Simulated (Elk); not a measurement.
# CdSe (Cadmoselite): what the settings do to the optical spectrum

How far do the settings move the optical read-outs of CdSe (Cadmoselite)? The cell comes from an older database entry, whose edges can differ from later determinations, mostly by under a per cent.

Program: Elk 11.2.3 (patched build). Level of theory: DFT, PBE, all-electron APW+lo, Dirac cores, scalar-relativistic bands, independent-particle optical response without local fields. Results are calculated unless marked as measured.

Report form: the programs' logs are mostly left out.

The database entry behind the starting cell differs from later determinations by our own check (inner coordinate of an old entry), so it need not match the best structure at ambient conditions.

## Step 1: The structure

Symmetry: P6_3mc, No. 186, hexagonal system. Conventional cell: a = 4.300 Å, b = 4.300 Å, c = 7.020 Å, α = 90.00°, β = 90.00°, γ = 120.00°. Cd has 4 Se at 2.61 to 2.70 Å nearest. Nearest to Se lie 4 Cd at 2.61 to 2.70 Å. Farther neighbours and most contacts between anions are not listed.

## Step 2: Ground state

The self-consistent density comes first; it also tells whether there is a gap, which decides the occupations and the need for a Drude term.

This step: DFT, PBE, all-electron APW+lo, Dirac cores, scalar-relativistic bands, ground state (Elk 11.2.3 (patched build)).

The input, elk.in:

```
tasks
  0
  120

xctype
  20

nempty
  14

lorbcnd
  .true.

rgkmax
  7.0

swidth
  0.0018375

maxscl
  100

epsengy
  1e-05

sppath
  './'

avec
  8.125822335920 0.000000000000 0.000000000000
  -4.062911167960 7.037168569546 0.000000000000
  0.000000000000 0.000000000000 13.265877394873

atoms
  2
  'Cd.in'
  2
  0.666666666667 0.333333333333 0.500000000000   0.000 0.000 0.000
  0.333333333333 0.666666666667 0.000000000000   0.000 0.000 0.000
  'Se.in'
  2
  0.666666666667 0.333333333333 0.885000000000   0.000 0.000 0.000
  0.333333333333 0.666666666667 0.385000000000   0.000 0.000 0.000

ngridk
  9 9 5
```

The run is started by

```
> OMP_NUM_THREADS=4 elk
```

Run time: 83 s. Hardware: 4 threads of Arm Neoverse V2, shared host; peak memory 0.25 GiB; 5.3 min of CPU time.

Numbers from this step:

| Property | Result |
| --- | --- |
| total energy | -16053 Ha |
| Fermi energy | 3.113 eV |
| DOS at the Fermi level | 5.01e-4 states/eV/cell |
| gap on the k-mesh | 0.6877 eV |
| direct gap on the mesh | 0.6877 eV |

There is a gap, 0.69 eV on this mesh (points off the mesh can give less), so no carriers' term is needed.

## Step 3: Independent particles

The spectrum is a sum over vertical transitions between filled and empty bands at the fixed density, so many empty bands are needed.

This step: DFT, PBE, all-electron APW+lo, Dirac cores, scalar-relativistic bands, independent-particle optical response without local fields (Elk 11.2.3 (patched build)).

elk.in, as its differences from that of step 2:

```diff
@@ -1,4 +1,7 @@
 tasks
-  0
-  120
+  121
+
+optcomp
+  1 1
+  3 3
 
@@ -17,9 +20,7 @@
 swidth
-  0.0018375
+  0.0036749
 
-maxscl
-  100
-
-epsengy
-  1e-05
+wplot
+  400 100 0
+  0.0 0.80849
```

The run is started by

```
> OMP_NUM_THREADS=4 elk
```

It took 5 s on 4 threads; peak memory 0.05 GiB; 20 s of CPU time.

This step gave:

* electronic dielectric constant ε∞, mean over x, y and z (by symmetry where fewer were run): 9.041

The Im ε has structure finer than the step of the table below, so its rows give means over 0.5 eV, whole bins alone (the curve runs from 0 to 21.9 eV). Peaks (eV: height): E ∥ x 0.72: 5.68, 1.60: 4.03, 3.03: 5.37, 3.85: 7.96, 4.51: 10.4, 5.06: 7.84, 6.22: 9.70; E ∥ z 0.72: 6.16, 1.60: 5.35, 3.63: 10.0, 4.13: 13.2, 5.06: 6.36, 6.22: 9.96, 7.59: 6.76.

Sum at mesh points, not converged in k; values under the direct gap are tails of Lorentzian lines. The Im ε by photon energy; means over each step:

```csv
photon energy (eV),E ∥ x,E ∥ z
0.5,2.27,2.28
1.0,1.25,1.39
1.5,2.12,2.58
2.0,1.95,1.37
2.5,2.47,2.54
3.0,4.36,3.64
3.5,5.51,5.32
4.0,6.69,9.32
4.5,8.73,9.07
5.0,6.90,5.25
5.5,5.81,4.66
6.0,8.50,8.23
6.5,7.50,8.37
7.0,6.57,5.01
7.5,6.07,6.12
8.0,3.75,3.60
8.5,2.85,2.88
9.0,2.32,2.38
9.5,1.85,2.10
10.0,1.49,1.65
10.5,1.49,1.26
11.0,1.45,1.34
11.5,1.09,1.06
12.0,0.813,0.912
12.5,0.815,0.876
13.0,0.870,0.826
13.5,0.792,0.794
14.0,0.887,0.998
14.5,0.700,0.774
15.0,0.681,0.643
15.5,0.681,0.720
16.0,0.544,0.549
16.5,0.462,0.437
17.0,0.509,0.494
17.5,0.529,0.459
18.0,0.413,0.382
18.5,0.388,0.402
19.0,0.461,0.456
19.5,0.433,0.466
20.0,0.421,0.473
20.5,0.431,0.491
21.0,0.429,0.482
21.5,0.381,0.413
```

## Step 4: RPA with local fields

Local fields let the induced charge screen the field inside the cell, which as a rule lowers ε, most along directions where the density is uneven.

This step: DFT, PBE, all-electron APW+lo, Dirac cores, scalar-relativistic bands, RPA, optical limit (Elk 11.2.3 (patched build)).

elk.in, as its differences from that of step 3:

```diff
@@ -1,3 +1,9 @@
 tasks
-  121
+  320
+
+fxctype
+  1
+
+gmaxrf
+  2.2
```

The run is started by

```
> OMP_NUM_THREADS=4 elk
```

The job ended after 18 min (4 threads; peak memory 0.22 GiB).

The run was cut off at its time limit.

## Step 5: ALDA kernel

ALDA on top of RPA lets exchange and correlation respond too.

This step: DFT, PBE, all-electron APW+lo, Dirac cores, scalar-relativistic bands, linear-response TDDFT with the ALDA kernel, optical limit (Elk 11.2.3 (patched build)).

elk.in, as its differences from that of step 4:

```diff
@@ -4,3 +4,3 @@
 fxctype
-  1
+  3
```

The run is started by

```
> OMP_NUM_THREADS=4 elk
```

It took 18 min on 4 threads; peak memory 0.22 GiB.

The run was cut off at its time limit.

## Step 6: Loss at finite momentum

The inverse dielectric function at finite momentum is what electrons and inelastic X-rays measure.

This step: DFT, PBE, all-electron APW+lo, Dirac cores, scalar-relativistic bands, RPA, finite momentum transfer (Elk 11.2.3 (patched build)).

elk.in, as its differences from that of step 5:

```diff
@@ -4,3 +4,3 @@
 fxctype
-  3
+  1
 
@@ -9,5 +9,4 @@
 
-optcomp
-  1 1
-  3 3
+vecql
+  0.222222222222 0.000000000000 0.000000000000
 
@@ -30,3 +29,3 @@
   400 100 0
-  0.0 0.80849
+  0.0 1.10248
```

The run is started by

```
> OMP_NUM_THREADS=4 elk
```

It took 18 min on 4 threads; peak memory 0.22 GiB.

The run was cut off at its time limit.

## Step 7: What came out

* electronic dielectric constant ε∞, mean over x, y and z (by symmetry where fewer were run) (independent particles): 9.04

What this shows: On the mesh the gap is 0.69 eV and the least direct gap 0.69 eV. Excitons and phonon-assisted transitions are missing, and so are local fields; PBE gaps are as a rule too small, which pulls the onset down and ε∞ up. In the base run the sum runs over mesh points 0.19 Å⁻¹ apart with no interpolation, so peaks are partly noise of the mesh; over so small a direct gap single mesh points weigh heavily, so ε∞, n and their changes from run to run can be far off. Besides steps told in other documents, this task had 3 steps that ran out of time; those not told in a step above aren't shown.

[Machine, clock and banner lines and Python warnings are left out of the logs.]

[Logs are printed without paths, hosts, clocks, repeated set-up lines and the standing remarks that a program may print on its own settings, such as how far it seeks lower states.]

[Hosts, paths, dates, database ids (printed as entryN), source tags and the programs' standing remarks are cut or masked in the printed files.]
